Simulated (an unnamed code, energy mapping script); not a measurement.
# MnAu2: exchange couplings from total energies

How strongly do the moments of MnAu2 couple under PBEsol? The plan is to run several orders and fit a Heisenberg model.

Calculated with the unnamed code; PBEsol; plane waves, collinear spin, no spin–orbit coupling.

Report form: the programs' logs are mostly left out.

The database entry behind the starting cell differs from later determinations by our own check (an axis about 1.9 % short against later determinations), so it need not match the best structure at ambient conditions.

In doubt: warnings of the run leave room for a lower electronic state (steps 3, 5, 7, 9, 11), so energies may not be the lowest and differences between runs may mislead.

### Step 1. The structure

It takes space group I4/mmm (No. 139, tetragonal). The conventional cell has a = 3.363 Å, b = 3.363 Å, c = 8.592 Å, α = 90.00°, β = 90.00°, γ = 90.00°. Mn has 10 Au at 2.70 to 3.01 Å nearest. Nearest to Au lie 5 Au at 2.58 to 2.93 Å and 5 Mn at 2.70 to 3.01 Å. Farther neighbours are not listed.

No correction acts on the open shell here, which makes this the cheap baseline.

### Step 2. Run 1 (parallel; cell A, 6 atoms)

Each cell gets its own parallel run on the same mesh, so that most of the mesh error cancels in the differences.

input.yaml reads:

```yaml
crystal:
  lattice:
    - [3.363, 0.0, 0.0]
    - [-1.6815, 1.6815, 4.296]
    - [0.0, -6.726, 0.0]
  atoms:
    - { symbol: Mn, position: [0.0, 0.0, 0.5], spin: 3.5 }
    - { symbol: Mn, position: [0.0, 0.0, 0.0], spin: 3.5 }
    - { symbol: Au, position: [0.35, 0.7, 0.675] }
    - { symbol: Au, position: [0.35, 0.7, 0.175] }
    - { symbol: Au, position: [0.65, 0.3, 0.825] }
    - { symbol: Au, position: [0.65, 0.3, 0.325] }
magnetization:
  spin_polarized: true
kpoints:
  mp_grid: { grid: [12, 12, 6] }
hamiltonian:
  xc: pbesol
scf:
  occupations: { method: fermi_dirac, width: 0.1 }
output:
  eigenvalues: true
```

Run with:

```bash
dft run input.yaml --threads 4 --pin off --max-ram 8192MiB --backend cpu --events-out ev --progress --plain --runs-dir out
```

It took 64 s on 4 threads of Arm Neoverse V2, shared host; peak memory 2.1 GiB.

Spin moment in the sphere by atom:

```
atom  spin moment in the sphere (μB)
 Mn1                            3.79
 Mn2                            3.79
 Au3                            0.08
 Au4                            0.08
 Au5                            0.08
 Au6                            0.08
```

The run ends ferromagnetic.

### Step 3. Run 2 (compensated +−; cell A, 6 atoms)

This order reverses 2 of the 4 neighbours at 3.36 Å, 4 of the 4 neighbours at 4.76 Å and 4 of the 8 neighbours at 4.91 Å, counted for an average magnetic atom.

Changes to input.yaml since step 2:

```diff
@@ -7,3 +7,3 @@
     - { symbol: Mn, position: [0.0, 0.0, 0.5], spin: 3.5 }
-    - { symbol: Mn, position: [0.0, 0.0, 0.0], spin: 3.5 }
+    - { symbol: Mn, position: [0.0, 0.0, 0.0], spin: -3.5 }
     - { symbol: Au, position: [0.35, 0.7, 0.675] }
```

Run time: 72 s. Hardware: 4 threads; peak memory 2 GiB.

Spin moment in the sphere by atom:

```
atom  spin moment in the sphere (μB)
 Mn1                            3.79
 Mn2                           -3.79
 Au3                            0.02
 Au4                           -0.02
 Au5                           -0.02
 Au6                            0.02
```

The run ends antiferromagnetic, 144.49 meV a magnetic atom above the parallel order of its cell (energies taken at zero occupation width, not the printed F).

### Step 4. Order 3: parallel, cell B of 6 atoms

The parallel order again, as the reference for this cell.

This run holds the same structure in another cell (a 3.363 → 4.756 Å, b 4.910 → 4.756 Å, c 6.726 → 4.910 Å, α 110.0 → 90.0°, β 90.0 → 119.0°, γ 110.0 → 90.0°).

input.yaml, the sections that differ from step 3:

```yaml
crystal:
  lattice:
    - [-3.363, 3.363, 0.0]
    - [3.363, 3.363, 0.0]
    - [1.6815, -1.6815, -4.296]
  atoms:
    - { symbol: Mn, position: [0.0, 0.0, 0.0], spin: 3.5 }
    - { symbol: Mn, position: [0.5, 0.5, 0.0], spin: 3.5 }
    - { symbol: Au, position: [0.65, 0.0, 0.3] }
    - { symbol: Au, position: [0.15, 0.5, 0.3] }
    - { symbol: Au, position: [0.35, 0.0, 0.7] }
    - { symbol: Au, position: [0.85, 0.5, 0.7] }
kpoints:
  mp_grid: { grid: [9, 8, 9] }
# magnetization, hamiltonian, scf, output: as in step 3
```

It took 34 s on 4 threads; peak memory 1.3 GiB.

The run ends ferromagnetic. For each magnetic atom its energy differs from the parallel run of the first cell by 0.08 meV, an error that one common reference would have brought in.

### Step 5. Compensated +− start in cell B (6 atoms)

This order reverses 4 of the 4 neighbours at 3.36 Å, 0 of the 4 neighbours at 4.76 Å and 4 of the 8 neighbours at 4.91 Å, counted for an average magnetic atom.

Changes to input.yaml since step 4:

```diff
@@ -7,3 +7,3 @@
     - { symbol: Mn, position: [0.0, 0.0, 0.0], spin: 3.5 }
-    - { symbol: Mn, position: [0.5, 0.5, 0.0], spin: 3.5 }
+    - { symbol: Mn, position: [0.5, 0.5, 0.0], spin: -3.5 }
     - { symbol: Au, position: [0.65, 0.0, 0.3] }
```

Wall time 23 s (4 threads); peak memory 1.2 GiB; 91 s of CPU time.

The run ends antiferromagnetic, 202.50 meV a magnetic atom above the parallel order of its cell (energies taken at zero occupation width, not the printed F).

### Step 6. Order 5: parallel, cell C of 6 atoms

A new cell needs its own zero of energy.

This run holds the same structure in another cell (a 4.756 → 3.363 Å, b 4.756 → 3.363 Å, c 4.910 → 8.592 Å, β 119.0 → 90.0°).

input.yaml, the sections that differ from step 5:

```yaml
crystal:
  lattice:
    - [0.0, -3.363, 0.0]
    - [-3.363, 0.0, 0.0]
    - [0.0, 0.0, -8.592]
  atoms:
    - { symbol: Mn, position: [0.5, 0.5, 0.5], spin: 3.5 }
    - { symbol: Mn, position: [0.0, 0.0, 0.0], spin: 3.5 }
    - { symbol: Au, position: [0.5, 0.5, 0.15] }
    - { symbol: Au, position: [0.0, 0.0, 0.65] }
    - { symbol: Au, position: [0.5, 0.5, 0.85] }
    - { symbol: Au, position: [0.0, 0.0, 0.35] }
kpoints:
  mp_grid: { grid: [11, 11, 5] }
# magnetization, hamiltonian, scf, output: as in step 5
```

Wall time 17 s (4 threads); peak memory 0.85 GiB; 64 s of CPU time.

The run ends ferromagnetic. For each magnetic atom its energy differs from the parallel run of the first cell by 0.26 meV, an error that one common reference would have brought in.

### Step 7. Order 6: compensated +−, cell C of 6 atoms

This order reverses 0 of the 4 neighbours at 3.36 Å, 0 of the 4 neighbours at 4.76 Å and 8 of the 8 neighbours at 4.91 Å, counted for an average magnetic atom.

Changes to input.yaml since step 6:

```diff
@@ -7,3 +7,3 @@
     - { symbol: Mn, position: [0.5, 0.5, 0.5], spin: 3.5 }
-    - { symbol: Mn, position: [0.0, 0.0, 0.0], spin: 3.5 }
+    - { symbol: Mn, position: [0.0, 0.0, 0.0], spin: -3.5 }
     - { symbol: Au, position: [0.5, 0.5, 0.15] }
```

Run time: 11 s. Hardware: 4 threads; peak memory 0.84 GiB; 42 s of CPU time.

The run ends antiferromagnetic, 130.71 meV a magnetic atom above the parallel order of its cell (energies taken at zero occupation width, not the printed F).

### Step 8. Parallel start in cell D (9 atoms)

input.yaml reads:

```yaml
crystal:
  lattice:
    - [-3.363, -3.363, 0.0]
    - [1.6815, -1.6815, -4.296]
    - [5.0445, -1.6815, 4.296]
  atoms:
    - { symbol: Mn, position: [0.666666667, 0.333333333, 0.333333333], spin: 3.5 }
    - { symbol: Mn, position: [0.333333333, 0.666666667, 0.666666667], spin: 3.5 }
    - { symbol: Mn, position: [0.0, 0.0, 0.0], spin: 3.5 }
    - { symbol: Au, position: [0.783333333, 0.866666667, 0.566666667] }
    - { symbol: Au, position: [0.45, 0.2, 0.9] }
    - { symbol: Au, position: [0.116666667, 0.533333333, 0.233333333] }
    - { symbol: Au, position: [0.883333333, 0.466666667, 0.766666667] }
    - { symbol: Au, position: [0.55, 0.8, 0.1] }
    - { symbol: Au, position: [0.216666667, 0.133333333, 0.433333333] }
magnetization:
  spin_polarized: true
kpoints:
  mp_grid: { grid: [9, 8, 9] }
hamiltonian:
  xc: pbesol
scf:
  occupations: { method: fermi_dirac, width: 0.1 }
output:
  eigenvalues: true
```

Run time: 2.2 min. Hardware: 4 threads; peak memory 3.3 GiB.

The run ends ferromagnetic. For each magnetic atom its energy differs from the parallel run of the first cell by 1.08 meV, an error that one common reference would have brought in.

### Step 9. Run 8 (uncompensated ++−; cell D, 9 atoms)

This order reverses 2.67 of the 4 neighbours at 3.36 Å, 1.33 of the 4 neighbours at 4.76 Å and 4 of the 8 neighbours at 4.91 Å, counted for an average magnetic atom.

Changes to input.yaml since step 8:

```diff
@@ -8,3 +8,3 @@
     - { symbol: Mn, position: [0.333333333, 0.666666667, 0.666666667], spin: 3.5 }
-    - { symbol: Mn, position: [0.0, 0.0, 0.0], spin: 3.5 }
+    - { symbol: Mn, position: [0.0, 0.0, 0.0], spin: -3.5 }
     - { symbol: Au, position: [0.783333333, 0.866666667, 0.566666667] }
```

Elapsed: 2.4 min, on 4 threads; peak memory 3.3 GiB.

The run ends ferrimagnetic, 123.64 meV a magnetic atom above the parallel order of its cell (energies taken at zero occupation width, not the printed F).

### Step 10. Order 9: parallel, cell E of 9 atoms

This run holds the same structure in another cell (c 6.836 → 7.520 Å, α 102.3 → 81.2°, β 110.4 → 71.6°, γ 90.0 → 61.0°).

input.yaml reads:

```yaml
crystal:
  lattice:
    - [3.363, -3.363, 0.0]
    - [1.6815, -1.6815, -4.296]
    - [6.726, 3.363, 0.0]
  atoms:
    - { symbol: Mn, position: [0.0, 0.0, 0.0], spin: 3.5 }
    - { symbol: Mn, position: [0.333333333, 0.0, 0.333333333], spin: 3.5 }
    - { symbol: Mn, position: [0.666666667, 0.0, 0.666666667], spin: 3.5 }
    - { symbol: Au, position: [0.35, 0.3, 0.0] }
    - { symbol: Au, position: [0.683333333, 0.3, 0.333333333] }
    - { symbol: Au, position: [0.016666667, 0.3, 0.666666667] }
    - { symbol: Au, position: [0.65, 0.7, 0.0] }
    - { symbol: Au, position: [0.983333333, 0.7, 0.333333333] }
    - { symbol: Au, position: [0.316666667, 0.7, 0.666666667] }
magnetization:
  spin_polarized: true
kpoints:
  mp_grid: { grid: [10, 10, 10] }
hamiltonian:
  xc: pbesol
scf:
  occupations: { method: fermi_dirac, width: 0.1 }
output:
  eigenvalues: true
```

The job ended after 1.8 min (4 threads; peak memory 3.1 GiB; 7.2 min of CPU time).

The run ends ferromagnetic. For each magnetic atom its energy differs from the parallel run of the first cell by 0.20 meV, an error that one common reference would have brought in.

### Step 11. Run 10 (uncompensated ++−; cell E, 9 atoms)

This order reverses 2.67 of the 4 neighbours at 3.36 Å, 1.33 of the 4 neighbours at 4.76 Å and 2.67 of the 8 neighbours at 4.91 Å, counted for an average magnetic atom.

Changes to input.yaml since step 10:

```diff
@@ -8,3 +8,3 @@
     - { symbol: Mn, position: [0.333333333, 0.0, 0.333333333], spin: 3.5 }
-    - { symbol: Mn, position: [0.666666667, 0.0, 0.666666667], spin: 3.5 }
+    - { symbol: Mn, position: [0.666666667, 0.0, 0.666666667], spin: -3.5 }
     - { symbol: Au, position: [0.35, 0.3, 0.0] }
```

Run time: 2.2 min. Hardware: 4 threads; peak memory 3 GiB.

The run ends ferrimagnetic, 150.95 meV a magnetic atom above the parallel order of its cell (energies taken at zero occupation width, not the printed F).

### Step 12. Mapping onto a Heisenberg model

Each energy difference is a sum of couplings weighted by the pairs that the order reverses. A few near shells are fitted to the differences by least squares. Energies are those extrapolated to zero occupation width, not the free energies F.

The orders side by side; each is measured from the parallel order in the same cell and on the same mesh:

```
                      order  atoms  energy (meV a magnetic atom)  moments (μB)  moments kept as typed  opposed neighbours at 3.36, 4.76, 4.91 Å
         parallel in cell A      6                          0.00          3.79                    yes                                   0, 0, 0
   compensated +− in cell A      6                        144.49          3.79                    yes                                   2, 4, 4
         parallel in cell B      6                          0.00          3.79                    yes                                   0, 0, 0
   compensated +− in cell B      6                        202.50          3.81                    yes                                   4, 0, 4
         parallel in cell C      6                          0.00          3.78                    yes                                   0, 0, 0
   compensated +− in cell C      6                        130.71          3.84                    yes                                   0, 0, 8
         parallel in cell D      9                          0.00          3.79                    yes                                   0, 0, 0
uncompensated ++− in cell D      9                        123.64  3.78 to 3.84                    yes                             2.67, 1.33, 4
         parallel in cell E      9                          0.00          3.78                    yes                                   0, 0, 0
uncompensated ++− in cell E      9                        150.95  3.73 to 3.89                    yes                          2.67, 1.33, 2.67
```

The Heisenberg fit (each pair counts twice, positive J is ferromagnetic):

```
 pair  distance (Å)  neighbours  J (meV)
Mn–Mn          3.36           4     17.4
Mn–Mn          4.76           4     1.45
Mn–Mn          4.91           8     7.92
Mn–Mn          6.73           4    -2.27
```

These orders cannot tell some unfitted shells from fitted ones: the value at 3.36 Å holds J(3.36) + 2 J(7.52) and the value at 6.73 Å holds J(6.73) − J(7.52); other unfitted shells add to the values wholly or in part.

Adding the shell at 6.84 Å gives 17, 1.3, 2.0, -3.8 and 3.1 meV, an exact solve that tests nothing.

Limits of this fit: it misses the energies by up to 24 meV, so no temperature is drawn.

### Step 13. Against another level

The first set of orders, under PBE, took 49 min of CPU time summed over its finished orders (seed run apart), these 49 min.

```
        quantity  this set  first set
J at 3.36 Å, meV      17.4       17.6
J at 4.76 Å, meV      1.45       1.55
J at 4.91 Å, meV      7.92       7.93
J at 6.73 Å, meV     -2.27      -2.29
```

The leading coupling stays at 17.4 meV, as the two sets treat the shell nearly alike.

### Step 14. Outcome

```yaml
lowest_order_tried: parallel
largest_fitted_value_a_combination_of_shells_mn_mn_at_3p36_a: 17.4 meV
```

In words: Of the orders tried, MnAu2 prefers parallel moments under PBEsol. The coupling at 3.36 Å is 0.99 times that of the first set, at 1.00 times the CPU time. The largest fitted value is 17 meV, at 3.36 Å. It is a combination of shells that these orders cannot split, so neither its size nor its sign can be laid on that pair alone. The orders also reverse pairs at 6.84 and 7.52 Å, which are not fitted, so the fitted values hold their part too. With 5 differences for 4 couplings the fit misses by 24 meV at most, which is not small: farther shells, terms beyond the Heisenberg form or the mesh can cause that. In the fitted orders moments change by up to 2.8 % against the parallel run of the same cell, so their size stays put. Every order is gapless on its mesh at this level. In a metal exchange reaches farther, and a short model of fixed moments is less apt.

[Logs and program files are shortened in this print: banners, set-up blocks, solver, clock and traceback lines can be left out without a mark of their own.]

[Logs are printed without paths, hosts, clocks, repeated set-up lines and the standing remarks that a program may print on its own settings, such as how far it seeks lower states.]

[Hosts, paths, dates, database ids (printed as entryN), source tags and the programs' standing remarks are cut or masked in the printed files.]

[Where a cell is said to come from a database of computed structures, the database is the Materials Project.]
